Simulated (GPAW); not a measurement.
## WS2 (Tungstenite): changed settings of a GW run in GPAW

A base run on WS2 (Tungstenite), then changed inputs.

Main program and level: GPAW 26.7.0; LDA and many-body steps on it, plane waves.

## 1. The starting structure

It takes space group R3m (No. 160, trigonal). The conventional cell has a = 3.158 Å, b = 3.158 Å, c = 18.490 Å, α = 90.00°, β = 90.00°, γ = 120.00°. Nearest to W lie 6 S at 2.39 to 2.42 Å. Nearest to S lie 3 W at 2.39 Å. Nearest to S lie 3 W at 2.42 Å. Farther neighbours and most contacts between anions are not listed.

As a file:

```cif
data_structure
_symmetry_space_group_name_H-M 'P 1'
_symmetry_Int_Tables_number 1
_cell_length_a 6.4274
_cell_length_b 6.4274
_cell_length_c 6.4274
_cell_angle_alpha 28.443
_cell_angle_beta 28.443
_cell_angle_gamma 28.443
_cell_volume 53.23
loop_
_atom_site_label
_atom_site_type_symbol
_atom_site_fract_x
_atom_site_fract_y
_atom_site_fract_z
_atom_site_occupancy
W1 W 0.00000 0.00000 0.00000 1
S2 S 0.24970 0.24970 0.24970 1
S3 S 0.41900 0.41900 0.41900 1
```

The cell and positions come from the Crystallography Open Database and are kept as given unless a step says otherwise. Spin-orbit coupling is left out unless a step names it.

## 2. Base

This step: GPAW 26.7.0; G0W0 on LDA, plane waves, PAW.

Now the one-shot GW correction: screening in the RPA, then the self-energy of the levels asked for.

run.py reads:

```python
import json
import numpy as np
from gpaw.mpi import world
from gpaw.response.g0w0 import G0W0

gw = G0W0('full.gpw',
    filename='gw',
    kpts=[0, 2, 12],
    bands=(11, 15),
    ecut=39,
    nbands=29,
    integrate_gamma='WS',
    ppa=True)
gw.calculate()
res = {mode: {k: v for k, v in r.items() if k != 'sigma_eskwn'}
       for mode, r in gw.all_results.items()}

if world.rank == 0:
    with open('result.json', 'w') as f:
        json.dump(res, f, default=lambda x: x.tolist())
```

On the command line:

```sh
$ mpirun -n 4 gpaw python run.py
```

Numbers of over 12 decimals in the logs are rounded to 6 here.

The log of the run:

```text
Using integrator: PointIntegrator
FrequencyGridDescriptor(from 0.000+0.000j to 0.000+27.211j eV, 2 points)
Nonperiodic BCs:  [False False False]
Using integrator: PointIntegrator
FrequencyGridDescriptor(from 0.000+0.000j to 0.000+27.211j eV, 2 points)
Nonperiodic BCs:  [False False False]
  ___  _ _ _
 |   || | | |
 | | || | | |
 |__ ||_____|
 |___|

BZ k-points: Symmetries present (total): 6

  [... matrices ...]
64 k-points: 4 x 4 x 4 Monkhorst-Pack grid + [1/8,1/8,1/8]
13 k-points in the irreducible part of the Brillouin zone
       k-points in crystal coordinates                weights
   0:     0.00000000    0.00000000    0.00000000          1/64
   1:     0.25000000    0.00000000   -0.25000000          6/64
   2:     0.25000000    0.00000000    0.00000000          6/64
   3:     0.25000000    0.25000000   -0.25000000          6/64
   4:     0.25000000    0.25000000    0.00000000          6/64
   5:     0.25000000    0.25000000    0.25000000          2/64
   6:     0.50000000    0.00000000    0.00000000          3/64
   7:     0.50000000    0.25000000   -0.25000000          6/64
   8:     0.50000000    0.25000000    0.00000000         12/64
   9:     0.50000000    0.25000000    0.25000000          6/64
          ...
  12:     0.50000000    0.50000000    0.50000000          1/64

Distributing spins, k-points and bands (1 x 3 x 4) over 4 processes
Number of blocks: 1

Quasi particle states:
k-points (IBZ indices): [0, 2, 12]
Band range: (11, 15)
  [... matrices ...]
Computational parameters:
Plane wave cut-off: 39 eV
Number of bands: 29
Coulomb cutoff: None
Broadening: 0.1 eV

fxc modes: GW
Kernel: RPA
Using Godby-Needs plasmon-pole approximation:
  Fitting energy: i*E0, E0 = 1.000 Hartree
Summing all q:

Calculating screened Coulomb potential
No Coulomb truncation
FrequencyGridDescriptor(from 0.000+0.000j to 0.000+27.211j eV, 2 points)
Removing empty qpoint cache files...

Calculating chi0 body with:
    Ground state adapter containing:
    Number of spins: 1
    Number of kpoints: 64
    Number of irreducible kpoints: 13
    Number of completely occupied states: 13
    Number of partially occupied states: 13
    Occupied states memory: 6.5 M / cpu

    Linear response parametrization:
    q_c: [0.0, 0.0, 0.0]
    Number of frequency points: 2
    Planewave cutoff: 39.0
    Number of bands: 29
    Number of planewaves: 31
    Broadening (eta): 1e-06
    comm.size: 4
    kncomm.size: 4
    blockcomm.size: 1

    Memory estimate of potentially large arrays:
        chi0_wGG: 0.029327 M / cpu
Integrating chi0 body.

Symmetries of q_c:
    Direct symmetries (Uq -> q): 6
    Indirect symmetries (TUq -> q): 6
In total 12 allowed symmetries.

  [... matrices ...]
13 groups of equivalent kpoints. 79.6875% reduction.

Integral kind: response function
Integrating chi0 head and wings.

Symmetries of q_c:
    Direct symmetries (Uq -> q): 6
    Indirect symmetries (TUq -> q): 6
In total 12 allowed symmetries.

  [... matrices ...]
13 groups of equivalent kpoints. 79.6875% reduction.

Integral kind: response function wings

Calculating chi0 body with:
    Ground state adapter containing:
    Number of spins: 1
    Number of kpoints: 64
    Number of irreducible kpoints: 13
    Number of completely occupied states: 13
    Number of partially occupied states: 13
    Occupied states memory: 6.5 M / cpu

    Linear response parametrization:
[... the further q-points ...]

Results:
f:      Occupation numbers
eps:     KS-eigenvalues [eV]
vxc:     KS vxc [eV]
exx:     Exact exchange [eV]
sigma:   Self-energies [eV]
dsigma:  Self-energy derivatives
Z:       Renormalization factors
qp:      QP-energies [eV]

k-point 0 (0): (0.000, 0.000, 0.000)                GW
band       f     eps     vxc     exx   sigma  dsigma       Z      qp
                                                                   GW
  11   1.000   7.043 -16.497 -18.587   2.895  -0.249   0.801   7.688
  12   1.000   7.345 -17.166 -18.194   2.089  -0.249   0.800   8.194
  13   0.000  10.753 -18.513 -13.691  -2.645  -0.241   0.806  12.508
  14   0.000  10.753 -18.513 -13.691  -2.644  -0.241   0.806  12.508

k-point 1 (2): (0.250, 0.000, 0.000)                GW
band       f     eps     vxc     exx   sigma  dsigma       Z      qp
                                                                   GW
  11   1.000   6.680 -16.554 -18.705   2.929  -0.253   0.798   7.301
  12   1.000   6.975 -17.638 -18.998   2.437  -0.254   0.797   7.834
[...]
k-point 2 (12): (0.500, 0.500, 0.500)                GW
band       f     eps     vxc     exx   sigma  dsigma       Z      qp
                                                                   GW
[...]
12   1.000   8.593 -19.178 -19.481   1.678  -0.248   0.801   9.694
  13   0.000  10.869 -18.679 -13.814  -2.665  -0.243   0.805  12.639
  14   0.000  10.869 -18.679 -13.814  -2.664  -0.243   0.805  12.640
```

Wall time 17 s (4 MPI ranks of Arm Neoverse V2, shared host); peak memory 1.5 GiB.

Numbers from this step:

* G0W0 gap on the points computed: 1.762 eV
* least direct G0W0 gap on the computed points: 2.945 eV
* Z at the valence top: 0.8011
* Z at the conduction bottom: 0.8081
* starting gap on the mesh: 1.290 eV
* k of the valence top: 0.5, 0.5, 0.5
* k of the conduction bottom: 0.25, 0, 0

The gap on the mesh goes from 1.29 eV to 1.76 eV, a correction of +0.47 eV.

## 3. Low response cutoff

Changes to run.py since step 2:

```diff
@@ -9,4 +9,4 @@
     bands=(11, 15),
-    ecut=39,
-    nbands=29,
+    ecut=10,
+    nbands=45,
     integrate_gamma='WS',
```

On the command line:

```sh
$ mpirun -n 4 gpaw python run.py
```

The log of the run:

```text
Using integrator: PointIntegrator
FrequencyGridDescriptor(from 0.000+0.000j to 0.000+27.211j eV, 2 points)
Nonperiodic BCs:  [False False False]
Using integrator: PointIntegrator
FrequencyGridDescriptor(from 0.000+0.000j to 0.000+27.211j eV, 2 points)
Nonperiodic BCs:  [False False False]
  ___  _ _ _
 |   || | | |
 | | || | | |
 |__ ||_____|
 |___|

BZ k-points: Symmetries present (total): 6

  [... matrices ...]
64 k-points: 4 x 4 x 4 Monkhorst-Pack grid + [1/8,1/8,1/8]
13 k-points in the irreducible part of the Brillouin zone
       k-points in crystal coordinates                weights
   0:     0.00000000    0.00000000    0.00000000          1/64
   1:     0.25000000    0.00000000   -0.25000000          6/64
   2:     0.25000000    0.00000000    0.00000000          6/64
[...]
9:     0.50000000    0.25000000    0.25000000          6/64
          ...
  12:     0.50000000    0.50000000    0.50000000          1/64

Distributing spins, k-points and bands (1 x 3 x 4) over 4 processes
Number of blocks: 1

Quasi particle states:
k-points (IBZ indices): [0, 2, 12]
Band range: (11, 15)
  [... matrices ...]
Computational parameters:
Plane wave cut-off: 10 eV
Number of bands: 45
Coulomb cutoff: None
Broadening: 0.1 eV

fxc modes: GW
Kernel: RPA
Using Godby-Needs plasmon-pole approximation:
  Fitting energy: i*E0, E0 = 1.000 Hartree
Summing all q:

Calculating screened Coulomb potential
No Coulomb truncation
FrequencyGridDescriptor(from 0.000+0.000j to 0.000+27.211j eV, 2 points)
Removing empty qpoint cache files...

Calculating chi0 body with:
    Ground state adapter containing:
    Number of spins: 1
    Number of kpoints: 64
    Number of irreducible kpoints: 13
    Number of completely occupied states: 13
    Number of partially occupied states: 13
[...]
chi0_wGG: 0.000274658 M / cpu
Integrating chi0 body.

Symmetries of q_c:
    Direct symmetries (Uq -> q): 6
    Indirect symmetries (TUq -> q): 6
In total 12 allowed symmetries.

  [... matrices ...]
13 groups of equivalent kpoints. 79.6875% reduction.

Integral kind: response function
Integrating chi0 head and wings.

Symmetries of q_c:
    Direct symmetries (Uq -> q): 6
    Indirect symmetries (TUq -> q): 6
In total 12 allowed symmetries.

  [... matrices ...]
13 groups of equivalent kpoints. 79.6875% reduction.

Integral kind: response function wings

Calculating chi0 body with:
    Ground state adapter containing:
    Number of spins: 1
    Number of kpoints: 64
    Number of irreducible kpoints: 13
    Number of completely occupied states: 13
    Number of partially occupied states: 13
    Occupied states memory: 6.5 M / cpu

    Linear response parametrization:
[... the further q-points ...]

Results:
f:      Occupation numbers
eps:     KS-eigenvalues [eV]
vxc:     KS vxc [eV]
exx:     Exact exchange [eV]
sigma:   Self-energies [eV]
dsigma:  Self-energy derivatives
Z:       Renormalization factors
qp:      QP-energies [eV]

k-point 0 (0): (0.000, 0.000, 0.000)                GW
band       f     eps     vxc     exx   sigma  dsigma       Z      qp
                                                                   GW
  11   1.000   7.043 -16.497 -18.587   2.558  -0.200   0.833   7.433
  12   1.000   7.345 -17.166 -18.194   1.908  -0.205   0.830   8.076
  13   0.000  10.753 -18.513 -13.691  -2.807  -0.194   0.837  12.441
[...]
k-point 1 (2): (0.250, 0.000, 0.000)                GW
band       f     eps     vxc     exx   sigma  dsigma       Z      qp
                                                                   GW
[...]
k-point 2 (12): (0.500, 0.500, 0.500)                GW
band       f     eps     vxc     exx   sigma  dsigma       Z      qp
                                                                   GW
[...]
13   0.000  10.869 -18.679 -13.814  -2.835  -0.196   0.836  12.567
  14   0.000  10.869 -18.679 -13.814  -2.835  -0.196   0.836  12.567
```

It took 26 s on 4 MPI ranks; peak memory 1.3 GiB; 1.7 min of CPU time.

This step gave:

```yaml
g0w0_gap_on_the_points_computed: 1.777 eV
least_direct_g0w0_gap_on_the_computed_points: 3.016 eV
z_at_the_valence_top: 0.8346
z_at_the_conduction_bottom: 0.8360
starting_gap_on_the_mesh: 1.290 eV
k_of_the_valence_top: 0.5, 0.5, 0.5
k_of_the_conduction_bottom: 0.25, 0, 0
```

## 4. Response cutoff of 2 eV

Changes to run.py since step 3:

```diff
@@ -9,4 +9,4 @@
     bands=(11, 15),
-    ecut=10,
-    nbands=45,
+    ecut=2,
+    nbands=33,
     integrate_gamma='WS',
```

On the command line:

```sh
$ mpirun -n 4 gpaw python run.py
```

The log of the run:

```text
Using integrator: PointIntegrator
FrequencyGridDescriptor(from 0.000+0.000j to 0.000+27.211j eV, 2 points)
Nonperiodic BCs:  [False False False]
Using integrator: PointIntegrator
FrequencyGridDescriptor(from 0.000+0.000j to 0.000+27.211j eV, 2 points)
Nonperiodic BCs:  [False False False]
  ___  _ _ _
 |   || | | |
 | | || | | |
 |__ ||_____|
 |___|

BZ k-points: Symmetries present (total): 6

  [... matrices ...]
64 k-points: 4 x 4 x 4 Monkhorst-Pack grid + [1/8,1/8,1/8]
13 k-points in the irreducible part of the Brillouin zone
       k-points in crystal coordinates                weights
   0:     0.00000000    0.00000000    0.00000000          1/64
   1:     0.25000000    0.00000000   -0.25000000          6/64
   2:     0.25000000    0.00000000    0.00000000          6/64
[...]
9:     0.50000000    0.25000000    0.25000000          6/64
          ...
  12:     0.50000000    0.50000000    0.50000000          1/64

Distributing spins, k-points and bands (1 x 3 x 4) over 4 processes
Number of blocks: 1

Quasi particle states:
k-points (IBZ indices): [0, 2, 12]
Band range: (11, 15)
  [... matrices ...]
Computational parameters:
Plane wave cut-off: 2 eV
Number of bands: 33
Coulomb cutoff: None
Broadening: 0.1 eV

fxc modes: GW
Kernel: RPA
Using Godby-Needs plasmon-pole approximation:
  Fitting energy: i*E0, E0 = 1.000 Hartree
Summing all q:

Calculating screened Coulomb potential
No Coulomb truncation
FrequencyGridDescriptor(from 0.000+0.000j to 0.000+27.211j eV, 2 points)
Removing empty qpoint cache files...

Calculating chi0 body with:
    Ground state adapter containing:
    Number of spins: 1
    Number of kpoints: 64
    Number of irreducible kpoints: 13
    Number of completely occupied states: 13
    Number of partially occupied states: 13
    Occupied states memory: 6.5 M / cpu

    Linear response parametrization:
    q_c: [0.0, 0.0, 0.0]
    Number of frequency points: 2
    Planewave cutoff: 2.0
    Number of bands: 33
    Number of planewaves: 1
    Broadening (eta): 1e-06
    comm.size: 4
    kncomm.size: 4
    blockcomm.size: 1

    Memory estimate of potentially large arrays:
        chi0_wGG: 3.0517578125e-05 M / cpu
Integrating chi0 body.

Symmetries of q_c:
    Direct symmetries (Uq -> q): 6
    Indirect symmetries (TUq -> q): 6
In total 12 allowed symmetries.

  [... matrices ...]
13 groups of equivalent kpoints. 79.6875% reduction.

Integral kind: response function
Integrating chi0 head and wings.

Symmetries of q_c:
    Direct symmetries (Uq -> q): 6
    Indirect symmetries (TUq -> q): 6
In total 12 allowed symmetries.

  [... matrices ...]
13 groups of equivalent kpoints. 79.6875% reduction.

Integral kind: response function wings

Calculating chi0 body with:
    Ground state adapter containing:
    Number of spins: 1
    Number of kpoints: 64
    Number of irreducible kpoints: 13
    Number of completely occupied states: 13
    Number of partially occupied states: 13
    Occupied states memory: 6.5 M / cpu

    Linear response parametrization:
    q_c: [0.25, 0.0, -0.25]
    Number of frequency points: 2
    Planewave cutoff: 2.0
    Number of bands: 33
    Number of planewaves: 0
    Broadening (eta): 1e-06
    comm.size: 4
    kncomm.size: 4
    blockcomm.size: 1

    Memory estimate of potentially large arrays:
        chi0_wGG: 0.0 M / cpu

--- the script ended with ---
ValueError: zero-size array to reduction operation maximum which has no identity
```

Elapsed: 13 s, on 4 MPI ranks; peak memory 1.1 GiB.

The run stopped with an error after 13 s.

The program's words: ValueError: zero-size array to reduction operation maximum which has no identity

The fault put into this input: response cutoff of 2 eV.

## 5. Side by side

Times are wall times on 4 MPI ranks of Arm Neoverse V2, shared host, good to a factor of about two.

```csv
run,mesh,bands,screening cutoff (eV),DFT gap (eV),gap on the mesh (eV),direct (eV),time
base,4×4×4,29,39,1.290,1.762,2.945,17 s
low response cutoff,4×4×4,45,10,1.290,1.777,3.016,26 s
```

## 6. Results

```json
{
 "base": "1.762 eV",
 "low response cutoff": "1.777 eV",
 "known limits": "not at the basis limit; no spin-orbit coupling"
}
```

What this shows: Low response cutoff: +0.015 eV against base (keys changed: ecut_chi and nbands; the shift is their joint effect). Bands and cutoff are finite, so the gap is not at the basis limit. The miss can reach some tenths of an eV and take either sign; the mesh is an error of its own. These stock PAW sets were not made for GW; the filled d or f shell of W lies in the frozen core, which bears on start and correction. In the G0W0 runs levels were corrected at 3 k points alone, so a gap called «on the mesh» is the least over those, and an edge elsewhere would be missed. A denser mesh or path gives a starting gap of 1.09 eV: the GW mesh misses a band edge, so its gaps are not the fundamental one. The many-body steps are scalar-relativistic: spin-orbit coupling is not in them.

[Paths, hosts, dates, memory and timing lines, banners, echoed tables and standing remarks are left out of the program output.]

[Logs are printed without paths, hosts, clocks, repeated set-up lines and the standing remarks that a program may print on its own settings, such as how far it seeks lower states.]

[Runs of the session that timed out or met a known fault of the program may be left out.]

[Hosts, paths, dates, database ids (printed as entryN), source tags and the programs' standing remarks are cut or masked in the printed files.]
